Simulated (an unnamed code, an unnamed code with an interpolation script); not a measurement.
An input for the unnamed code (Rb2NiF6 (Fm-3m)):

```yaml
crystal:
  lattice:
    - [0.0, 4.231, 4.231]
    - [4.231, 0.0, 4.231]
    - [4.231, 4.231, 0.0]
  atoms:
    - { symbol: Rb, position: [0.25, 0.25, 0.25] }
    - { symbol: Rb, position: [0.75, 0.75, 0.75] }
    - { symbol: Ni, position: [0.0, 0.0, 0.0] }
    - { symbol: F, position: [0.7912634053, 0.2087365947, 0.2087365947] }
    - { symbol: F, position: [0.2087365947, 0.7912634053, 0.2087365947] }
    - { symbol: F, position: [0.2087365947, 0.7912634053, 0.7912634053] }
    - { symbol: F, position: [0.7912634053, 0.2087365947, 0.7912634053] }
    - { symbol: F, position: [0.2087365947, 0.2087365947, 0.7912634053] }
    - { symbol: F, position: [0.7912634053, 0.7912634053, 0.2087365947] }
kpoints:
  mp_grid: { grid: [4, 4, 4] }
  band_path:
    path:
      - [[0.0, 0.0, 0.0], [0.5, 0.0, 0.5], [0.625, 0.25, 0.625]]
      - [[0.375, 0.375, 0.75], [0.0, 0.0, 0.0], [0.5, 0.5, 0.5], [0.5, 0.25, 0.75], [0.5, 0.0, 0.5]]
    npoints: 10
hamiltonian:
  xc: lda
  pseudopotentials: { kind: paw_fr, paw: { folder: soft_1 }, xc_functional: pbe }
scf:
  occupations: { method: fermi_dirac, width: 0.02 }
  n_extra_bands: 14
magnetization:
  noncollinear: true
  spin_orbit: true
output:
  eigenvalues: true
```

```sh
dft run input.yaml --threads 8 --pin off --max-ram 18432MiB --backend cpu --events-out ev --progress --plain --runs-dir out
```

How long will it take on 8 threads of Arm Neoverse V2, shared host, and how much memory?

It took 22 s; on shared hardware allow 11 s to 44 s. Peak host memory was 2.0 GiB. The sizes that set the cost: 2891 plane waves a state, 8 irreducible k points and 11 SCF cycles.

[Paths, hosts, dates, memory and timing lines, banners, echoed tables and standing remarks are left out of the program output.]

[Logs are printed without paths, hosts, clocks, repeated set-up lines and the standing remarks that a program may print on its own settings, such as how far it seeks lower states.]

[Runs of the session that timed out or met a known fault of the program may be left out.]

[Hosts, paths, dates, database ids (printed as entryN), source tags and the programs' standing remarks are cut or masked in the printed files.]
